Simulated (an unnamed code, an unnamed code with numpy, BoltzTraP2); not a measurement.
# KCl: electron mobility, acoustic against temperature, fitted and tested on a withheld row

System: KCl, 1 K and 1 Cl in the cell, space group Pm-3m. Cell as run: a = 3.636, b = 3.636, c = 3.636 Å, angles 90.0, 90.0, 90.0°, 2 atoms. From the study “KCl: polar coupling, polarons and model mobilities”.

Method: DFT LDA, scalar-relativistic, plane waves, PAW (unnamed code). Settings shared by all rows: cutoff 420 eV. The relaxation-time mobilities include in-scattering, computed again from the inputs after a first pass without it. The continuum model cannot tell whether a carrier traps itself on a few atoms, as holes do in many halides and oxides. Two models stand side by side: the polaron model dresses the carrier and counts polar modes alone, while the relaxation-time model keeps the bare mass and adds acoustic and impurity scattering, so their mobilities need not agree. Hellwarth's formula also reads low where kT is well under the phonon energy, by about 3kT/2ħω. These are closed-form models on parabolic, isotropic bands, good for trends.

Models at n = N_ionised = 1e16 cm^-3; no intervalley or optical deformation scattering.

The table, with one value held back:

```csv
temperature (K),"electron mobility, acoustic (cm²/Vs)"
100,11700
150,6390
200,4150
300,?
400,1470
500,1050
700,634
```

Q: Choose a law, fit it, and give the withheld electron mobility, acoustic (temperature = 300 K).

**Law.** Phonon-limited mobilities often follow a power of the temperature over a limited range, a straight line of ln μ against ln T. Only rows from 200 K up are used. In symbols, ln μ = c0 + c1 ln T, with electron mobility, acoustic in cm²/Vs.

**Fit.** Least squares on 4 rows: the means are 6.01388 for ln T and 7.2581 for ln μ; the sums about the means are Sxx = 0.841449 and Sxy = -1.26205. So c1 = Sxy/Sxx = -1.4998 and c0 = 7.2581 − c1 × 6.01388 = 16.278.

```csv
temperature (K),ln T,ln μ,computed,fit,computed − fit
200,5.2983,8.3309,4150,4153.1,-3.1
400,5.9915,7.2930,1470,1468.4,1.6
500,6.2146,6.9565,1050,1050.8,-0.8
700,6.5511,6.4520,634,634.4,-0.4
```

The exponent is c1 = -1.5, so μ goes as T^-1.5 over this range. This recovers the T^(−3/2) law that the deformation-potential formula has built in.

**Prediction.** At temperature = 300 K, ln T = 5.7038, the fit gives ln μ = 7.7234, so the law predicts 2260.7 cm²/Vs. The computed value is 2260 cm²/Vs, within one unit of its last digit of the prediction. The row lies between fitted rows, so this is an interpolation.

Wall times in the study that this comes from, which may hold more runs than are used here (LDA, KCl, 2 atoms), all on 2 threads of Arm Neoverse V1, shared host:

| program | run | k-mesh | cutoff | dense mesh | runs | wall time |
| --- | --- | --- | --- | --- | --- | --- |
| unnamed code | SCF | 6×6×6 | 420 eV | – | 3 | 0.52 to 1.2 s each |
| unnamed code | cell relaxation | 6×6×6 | 420 eV | – | 3 | 1.1 to 3.5 s each |
| unnamed code | SCF, dense-mesh levels and bands, from a saved state | 6×6×6 | 420 eV | 18×18×18 | 1 | 3.2 s |
| unnamed code | SCF and states at listed k-points, from a saved state | 6×6×6 | 420 eV | – | 1 | 3.1 s |
| BoltzTraP2 | BoltzTraP2 interpolation and integration | – | – | 18×18×18 | 1 | 6.3 s |
| unnamed code | SCF and states at listed k-points | 6×6×6 | 420 eV | – | 6 | 0.76 to 1.2 s each |
| unnamed code | DFPT phonons | 6×6×6 | 420 eV | – | 1 | 8.2 s |

[Launcher and loader lines and one remark on files are left out of these logs.]

[Logs are printed without paths, hosts, clocks, repeated set-up lines and the standing remarks that a program may print on its own settings, such as how far it seeks lower states.]

[Hosts, paths, dates, database ids (printed as entryN), source tags and the programs' standing remarks are cut or masked in the printed files.]
